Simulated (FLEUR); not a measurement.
## CrCuO2: parallel and opposed starts

Does CrCuO2 prefer parallel or opposed moments?

Method: PBEsol with U = 4.4 eV, J = 0.9 eV on Cr d and U = 6.9 eV, J = 0.9 eV on Cu d; all-electron FLAPW, Dirac cores, scalar-relativistic bands, in FLEUR MaX-R8.1.

### 1. The structure

Symmetry: R-3m, No. 166, trigonal system. Conventional cell: a = 2.973 Å, b = 2.973 Å, c = 17.100 Å, α = 90.00°, β = 90.00°, γ = 120.00°. Nearest to Cr lie 6 O at 1.99 Å. Nearest to Cu lie 2 O at 1.85 Å. Nearest to O lie 1 Cu at 1.85 Å and 3 Cr at 1.99 Å. Farther neighbours and most contacts between anions are not listed.

Structure file:

```
Cr Cu O
1.0
     1.48670    0.85835    5.70000
    -1.48670    0.85835    5.70000
     0.00000   -1.71669    5.70000
Cr Cu O
1 1 2
Direct
  0.50000 0.50000 0.50000
  0.00000 0.00000 0.00000
  0.10792 0.10792 0.10792
  0.89208 0.89208 0.89208
```

### 2. Order 1, typed as ferro ++

The parallel start is the test of whether parallel moments hold. The U counters the self-interaction that shrinks the moments of a localised shell.

inpgen writes inp.xml from crystal.txt; cutoffs, mixing, functional, smearing and local orbitals are then set in the file. The k list default-1 (kpts.xml, not shown) is a Γ-centred 8×8×8 mesh; where the ranks do not divide the number of points, some are split in two of half the weight. The seed on Cu dies away in this run, so the pattern is judged on the other seeded atoms.

The input, inp.xml:

```
<?xml version="1.0" encoding="UTF-8" standalone="no"?>
<fleurInput fleurInputVersion="0.39">
   <comment>
      CrCuO2
   </comment>
   <calculationSetup>
      <cutoffs Kmax="4.4" Gmax="13.2" GmaxXC="13.2" numbands="0"/>
      <scfLoop itmax="130" minDistance="0.0001" maxIterBroyd="15" imix="Anderson" alpha="0.05" precondParam="0.0" spinf="2.0" sdNocoIR="T"/>
      <coreElectrons ctail="T" frcor="F" kcrel="0" coretail_lmax="0"/>
      <xcFunctional name="PBEs" relativisticCorrections="F"/>
      <magnetism jspins="2"/>
      <soc l_soc="F" theta="0.0" phi="0.0" spav="F"/>
      <expertModes spex="0" secvar="F"/>
      <geometryOptimization l_f="F" forcealpha="1.0" forcemix="BFGS" epsdisp="0.00001" epsforce="0.00001"/>
      <ldaU l_linMix="F" mixParam="0.05" spinf="1.0"/>
   </calculationSetup>
   <cell>
      <bzIntegration valenceElectrons="37.0" mode="hist" fermiSmearingEnergy="0.00110248">
         <kPointListSelection listName="default-1"/>
         <xi:include xmlns:xi="http://www.w3.org/2001/XInclude" href="kpts.xml"> </xi:include>
      </bzIntegration>
      <xi:include xmlns:xi="http://www.w3.org/2001/XInclude" href="sym.xml"> </xi:include>
      <bulkLattice scale="1.0">
         <bravaisMatrix>
            <row-1>    2.8094558294428196     1.6220400793972072    10.7714389102200006</row-1>
            <row-2>   -2.8094558294428196     1.6220400793972072    10.7714389102200006</row-2>
            <row-3>    0.0000000000000000    -3.2440801587944144    10.7714389102200006</row-3>
         </bravaisMatrix>
      </bulkLattice>
   </cell>
   <atomSpecies>
      <species name="Chromium (3.000" element="Cr" atomicNumber="24">
         <mtSphere radius="2.44" gridPoints="807" logIncrement="0.015"/>
         <atomicCutoffs lmax="10" lnonsphr="8"/>
         <electronConfig flipSpins="F">
            <coreConfig>(1s1/2) (2s1/2) (2p1/2) (2p3/2)</coreConfig>
            <valenceConfig>(3s1/2) (3p1/2) (3p3/2) (4s1/2) (3d3/2) (3d5/2)</valenceConfig>
            <stateOccupation state="(4s1/2)" spinUp="0.5" spinDown="0.5"/>
            <stateOccupation state="(3d3/2)" spinUp="1.0" spinDown="1.0"/>
            <stateOccupation state="(3d5/2)" spinUp="3.0" spinDown="0.0"/>
         </electronConfig>
         <energyParameters s="4" p="4" d="3" f="4"/>
         <ldaU l="2" U="4.4" J="0.9" l_amf="F"/>
         <lo type="SCLO" l="0" n="3" eDeriv="0"/>
         <lo type="SCLO" l="1" n="3" eDeriv="0"/>
      </species>
      <species name="Copper (Cu1.001" element="Cu" atomicNumber="29">
         <mtSphere radius="2.17" gridPoints="717" logIncrement="0.017"/>
         <atomicCutoffs lmax="8" lnonsphr="6"/>
         <electronConfig flipSpins="F">
            <coreConfig>(1s1/2) (2s1/2) (2p1/2) (2p3/2) (3s1/2) (3p1/2) (3p3/2)</coreConfig>
            <valenceConfig>(4s1/2) (3d3/2) (3d5/2)</valenceConfig>
            <stateOccupation state="(4s1/2)" spinUp="1.0" spinDown="0.0"/>
         </electronConfig>
         <energyParameters s="4" p="4" d="3" f="4"/>
         <ldaU l="2" U="6.9" J="0.9" l_amf="F"/>
      </species>
      <species name="Oxygen (O)" element="O" atomicNumber="8">
         <mtSphere radius="1.23" gridPoints="407" logIncrement="0.026"/>
         <atomicCutoffs lmax="6" lnonsphr="4"/>
         <electronConfig flipSpins="F">
            <coreConfig>(1s1/2)</coreConfig>
            <valenceConfig>(2s1/2) (2p1/2) (2p3/2)</valenceConfig>
            <stateOccupation state="(2p1/2)" spinUp="0.666667" spinDown="0.666667"/>
            <stateOccupation state="(2p3/2)" spinUp="1.333333" spinDown="1.333333"/>
         </electronConfig>
         <energyParameters s="2" p="2" d="3" f="4"/>
      </species>
   </atomSpecies>
   <atomGroups>
      <atomGroup species="Chromium (3.000">
         <relPos label="                   1">1.000/2.000 1.000/2.000 1.000/2.000</relPos>
         <force calculate="T" relaxXYZ="TTT"/>
      </atomGroup>
      <atomGroup species="Copper (Cu1.001">
         <relPos label="                   2">.0000000000 .0000000000 .0000000000</relPos>
         <force calculate="T" relaxXYZ="TTT"/>
      </atomGroup>
      <atomGroup species="Oxygen (O)">
         <relPos label="                   3">.1079200000 .1079200000 .1079200000</relPos>
         <relPos label="                   4">-.1079200000 -.1079200000 -.1079200000</relPos>
         <force calculate="T" relaxXYZ="TTT"/>
      </atomGroup>
   </atomGroups>
   <output dos="F" band="F" slice="F">
      <bandDOS minEnergy="-.5*Htr" maxEnergy="0.5*Htr" sigma="0.015" storeEVData="T"/>
      <plotting iplot="0" polar="F">
         <plot TwoD="T" vec1="  1.0  0.0  0.0" vec2="  0.0  1.0  0.0" vec3="  0.0  0.0  1.0" zero="  0.0  0.0  0.0" file="plot"/>
      </plotting>
      <moessbauerParams electricFieldGradient="F" isomerShift="F" coreHyperfine="F" valenceHyperfine="F"/>
   </output>
</fleurInput>
```

The input, crystal.txt:

```
CrCuO2
&input film=F cartesian=F /
1.48670000000  0.85834664520  5.70000000000
-1.48670000000  0.85834664520  5.70000000000
0.00000000000  -1.71669329040  5.70000000000
1.8897261246
1.0 1.0 1.0

4
24 0.50000000000  0.50000000000  0.50000000000 : 3.000
29 0.00000000000  0.00000000000  0.00000000000 : 1.001
8 0.10792000000  0.10792000000  0.10792000000
8 0.89208000000  0.89208000000  0.89208000000

&kpt div1=8 div2=8 div3=8 gamma=T /
```

Launch:

```console
OMP_NUM_THREADS=1 inpgen -f crystal.txt > inpgen.log  # inp.xml is then edited as shown
OMP_NUM_THREADS=1 mpirun -n 4 fleur_MPI > fleur.log
```

Log:

```text
Welcome to FLEUR        (www.flapw.de)
      MaX-Release 8.1          (www.max-centre.eu)

 ========== k-point set info ==========
 Selected k-point list: default-1
 k-point list type: mesh
 0 x 0 x 0
 Number of k points: 68

 ------------Calculation Setup---------------------------
 Number of MPI-tasks      :            4
 Number of PE/node        :            4
 Number of OMP-threads    :            1
 k-points in parallel     :            4
 pe's per k-point         :            1
 No of k-point loops      :           17
 Eigenvalue solver        :       lapack
 Number of basis functions:          456
 Approximate size of matrices (H+S) per k-point:         0.003 GB
 --------------------------------------------------------
 no density matrix found ... skipping LDA+U
 Reset of history
 Iteration:     1   Distance:      43.60488106 me/bohr^3
 Iteration:     2   Distance:      32.99471747 me/bohr^3
 Iteration:     3   Distance:      28.66282134 me/bohr^3
 Iteration:     4   Distance:      15.80954592 me/bohr^3
 Iteration:     5   Distance:      18.27788977 me/bohr^3
 Iteration:     6   Distance:       4.71247088 me/bohr^3
 Iteration:     7   Distance:       3.62556360 me/bohr^3
 Iteration:     8   Distance:       1.80933007 me/bohr^3
 Iteration:     9   Distance:       1.16634372 me/bohr^3
 Iteration:    10   Distance:       0.73981972 me/bohr^3
 Iteration:    11   Distance:       0.67049729 me/bohr^3
 Iteration:    12   Distance:       0.50697858 me/bohr^3
 Iteration:    13   Distance:       0.28820938 me/bohr^3
 Iteration:    14   Distance:       0.19256351 me/bohr^3
 Iteration:    15   Distance:       0.06454694 me/bohr^3
 Iteration:    16   Distance:       0.03202336 me/bohr^3
 Iteration:    17   Distance:       0.03117739 me/bohr^3
 Iteration:    18   Distance:       0.02260068 me/bohr^3
 Iteration:    19   Distance:       0.00611838 me/bohr^3
 Iteration:    20   Distance:       0.00359714 me/bohr^3
 Iteration:    21   Distance:       0.00232289 me/bohr^3
 Iteration:    22   Distance:       0.00212893 me/bohr^3
 Iteration:    23   Distance:       0.00035909 me/bohr^3
 Iteration:    24   Distance:       0.00010873 me/bohr^3
 Iteration:    25   Distance:       0.00009326 me/bohr^3

 ********************************************************************
 Run finished successfully
 Stop message:
   all done
 ********************************************************************

--- out.xml (last complete iteration) ---
<iteration numberForCurrentRun="   25" overallNumber="   25">
         [... left out ...]
         <bandgap value="2.3395415954" units="eV"/>
         <sumValenceSingleParticleEnergies value="-10.9168089923" units="Htr"/>
         <FermiEnergy value="0.2501572402" units="Htr"/>
         <valenceDensity>
            <mtCharges spin="1">
               <mtCharge atomType="1" total="8.0188189" s="1.1807921" p="3.2630853" d="3.4468827" f="0.0890278"/>
               <mtCharge atomType="2" total="4.9496157" s="0.1763501" p="0.1211651" d="4.6262666" f="0.0180482"/>
               <mtCharge atomType="3" total="1.9045025" s="0.5880195" p="1.3134705" d="0.0026605" f="0.0003011"/>
            </mtCharges>
            <mtCharges spin="2">
               <mtCharge atomType="1" total="5.1579284" s="1.1554671" p="3.2413855" d="0.6361129" f="0.0853213"/>
               <mtCharge atomType="2" total="4.9316314" s="0.1645805" p="0.1161774" d="4.6258726" f="0.0174195"/>
               <mtCharge atomType="3" total="1.9003405" s="0.5891866" p="1.3094505" d="0.0015115" f="0.0001601"/>
            </mtCharges>
            <spinDependentCharge spin="1" total="20.0000000" interstitial="3.2225604" mtSpheres="16.7774396"/>
            <spinDependentCharge spin="2" total="17.0000000" interstitial="3.1097592" mtSpheres="13.8902408"/>
            <totalCharge value="37.0000000000"/>
         </valenceDensity>
         [... left out ...]
         <allElectronCharges>
            <spinDependentCharge spin="1" total="36.0000000" interstitial="3.2268868" mtSpheres="32.7731132"/>
            <spinDependentCharge spin="2" total="33.0000000" interstitial="3.1140775" mtSpheres="29.8859225"/>
            <totalCharge value="68.9999999766"/>
         </allElectronCharges>
         <magneticMomentsInMTSpheres units="muBohr">
            <globalMagMoment atomType="1" vec="0.00000   0.00000   2.86089"/>
            <localMagMoment atomType="1" vec="0.00000   0.00000   2.86089"/>
            <globalMagMoment atomType="2" vec="0.00000   0.00000   0.01798"/>
            <localMagMoment atomType="2" vec="0.00000   0.00000   0.01798"/>
            <globalMagMoment atomType="3" vec="0.00000   0.00000   0.00416"/>
            <localMagMoment atomType="3" vec="0.00000   0.00000   0.00416"/>
         </magneticMomentsInMTSpheres>
         <moessbauerParams unitsHFF="kG" unitsIS="e/bohr^3" unitsEFG="Htr/bohr^2">
         </moessbauerParams>
         <totalEnergy value="    -2853.4133576883" units="Htr">
            <sumOfEigenvalues value="    -1631.0846707730">
               <coreElectrons value="-1620.1678617806"/>
               <valenceElectrons value="-10.9168089923"/>
            </sumOfEigenvalues>
            <densityCoulombPotentialIntegral value="-4352.4313499372"/>
            <densityEffectivePotentialIntegral value="-4523.4458823163"/>
            <chargeDenXCDenIntegral value="-130.6604171682"/>
            <FockExchangeEnergyValence value="0.0000000000"/>
            <FockExchangeEnergyCore value="0.0000000000"/>
            <atomTypeDependentContributions atomType="1">
               <electronNucleiInteractionDifferentMTs value="1251.2852070323"/>
               <MadelungTerm value="-6.8826500014"/>
            </atomTypeDependentContributions>
            <atomTypeDependentContributions atomType="2">
               <electronNucleiInteractionDifferentMTs value="1988.7204932017"/>
               <MadelungTerm value="-11.4344041256"/>
            </atomTypeDependentContributions>
            <atomTypeDependentContributions atomType="3">
               <electronNucleiInteractionDifferentMTs value="167.9039250323"/>
               <MadelungTerm value="-13.8228311087"/>
            </atomTypeDependentContributions>
            <dftUCorrection value="-1.1510334071"/>
            <tkbTimesEntropy value="0.0000000000"/>
            <freeEnergy value="-2853.4133576883"/>
            <extrapolationTo0K value="-2853.4133576883"/>
         </totalEnergy>
         <ldaUDensityMatrix>
            <densityMatrixFor spin="1" atomType="1" uIndex="1" l="2" U="4.40000000" J="0.90000000">
               (+0.71202,+0.00000) (+0.00000,+0.00000) (+0.00000,+0.00000) (+0.00000,-0.31421) (+0.00000,+0.00000)
               (+0.00000,+0.00000) (+0.53720,+0.00000) (+0.00000,+0.00000) (+0.00000,+0.00000) (+0.00000,+0.31421)
               (+0.00000,+0.00000) (+0.00000,+0.00000) (+0.94844,+0.00000) (+0.00000,+0.00000) (+0.00000,+0.00000)
               (+0.00000,+0.31421) (+0.00000,+0.00000) (+0.00000,+0.00000) (+0.53720,+0.00000) (+0.00000,+0.00000)
               (+0.00000,+0.00000) (+0.00000,-0.31421) (+0.00000,+0.00000) (+0.00000,+0.00000) (+0.71202,+0.00000)
            </densityMatrixFor>
            <densityMatrixFor spin="1" atomType="2" uIndex="2" l="2" U="6.90000000" J="0.90000000">
               (+0.93570,+0.00000) (+0.00000,+0.00000) (+0.00000,+0.00000) (+0.00000,+0.00067) (+0.00000,+0.00000)
               (+0.00000,+0.00000) (+0.95137,+0.00000) (+0.00000,+0.00000) (+0.00000,+0.00000) (+0.00000,-0.00067)
               (+0.00000,+0.00000) (+0.00000,+0.00000) (+0.85213,+0.00000) (+0.00000,+0.00000) (+0.00000,+0.00000)
               (+0.00000,-0.00067) (+0.00000,+0.00000) (+0.00000,+0.00000) (+0.95137,+0.00000) (+0.00000,+0.00000)
               (+0.00000,+0.00000) (+0.00000,+0.00067) (+0.00000,+0.00000) (+0.00000,+0.00000) (+0.93570,+0.00000)
            </densityMatrixFor>
            <densityMatrixFor spin="2" atomType="1" uIndex="1" l="2" U="4.40000000" J="0.90000000">
               (+0.13138,+0.00000) (+0.00000,+0.00000) (+0.00000,+0.00000) (+0.00000,+0.09426) (+0.00000,+0.00000)
               (+0.00000,+0.00000) (+0.16542,+0.00000) (+0.00000,+0.00000) (+0.00000,+0.00000) (+0.00000,-0.09426)
               (+0.00000,+0.00000) (+0.00000,+0.00000) (+0.04250,+0.00000) (+0.00000,+0.00000) (+0.00000,+0.00000)
               (+0.00000,-0.09426) (+0.00000,+0.00000) (+0.00000,+0.00000) (+0.16542,+0.00000) (+0.00000,+0.00000)
               (+0.00000,+0.00000) (+0.00000,+0.09426) (+0.00000,+0.00000) (+0.00000,+0.00000) (+0.13138,+0.00000)
            </densityMatrixFor>
            <densityMatrixFor spin="2" atomType="2" uIndex="2" l="2" U="6.90000000" J="0.90000000">
               (+0.93584,+0.00000) (+0.00000,+0.00000) (+0.00000,+0.00000) (+0.00000,+0.00011) (+0.00000,+0.00000)
               (+0.00000,+0.00000) (+0.95232,+0.00000) (+0.00000,+0.00000) (+0.00000,+0.00000) (+0.00000,-0.00011)
               (+0.00000,+0.00000) (+0.00000,+0.00000) (+0.84955,+0.00000) (+0.00000,+0.00000) (+0.00000,+0.00000)
               (+0.00000,-0.00011) (+0.00000,+0.00000) (+0.00000,+0.00000) (+0.95232,+0.00000) (+0.00000,+0.00000)
               (+0.00000,+0.00000) (+0.00000,+0.00011) (+0.00000,+0.00000) (+0.00000,+0.00000) (+0.93584,+0.00000)
            </densityMatrixFor>
         </ldaUDensityMatrix>
         <ldaUDensityMatrixConvergence>
            <distance spin="1" distance="0.000003"/>
            <distance spin="2" distance="0.000003"/>
         </ldaUDensityMatrixConvergence>
         <densityConvergence units="me/bohr^3">
            <chargeDensity spin="1" distance="0.0000623812"/>
            <chargeDensity spin="2" distance="0.0000577524"/>
            <overallChargeDensity distance="0.0000932558"/>
            <spinDensity distance="0.0000758739"/>
         </densityConvergence>
      </iteration>
```

Wall time 48 s (4 MPI ranks of AMD EPYC 9R45, shared host); peak memory 0.35 GiB; 3.2 min of CPU time.

Spin moment in the muffin-tin sphere by atom:

| atom | spin moment in the muffin-tin sphere (μB) |
| --- | --- |
| Cr1 | 2.86 |
| Cu2 | 0.02 |
| O3 | 0.00 |
| O4 | 0.00 |

Numbers from this step:

```
free energy                                                       : -77645.3330 eV
program's band gap on this mesh (in a metal only a level spacing) : 2.340 eV
magnetization                                                     : 3 μB
final state                                                       : ferromagnetic
```

After 25 cycles the largest moment stands at 2.86 μB.

(Continued in part 2 of 3.)

[Logs and program files are shortened in this print: banners, set-up blocks, solver, clock and traceback lines can be left out without a mark of their own.]

[Logs are printed without paths, hosts, clocks, repeated set-up lines and the standing remarks that a program may print on its own settings, such as how far it seeks lower states.]

[Hosts, paths, dates, database ids (printed as entryN), source tags and the programs' standing remarks are cut or masked in the printed files.]

[Where a cell is said to come from a database of computed structures, the database is the Materials Project.]
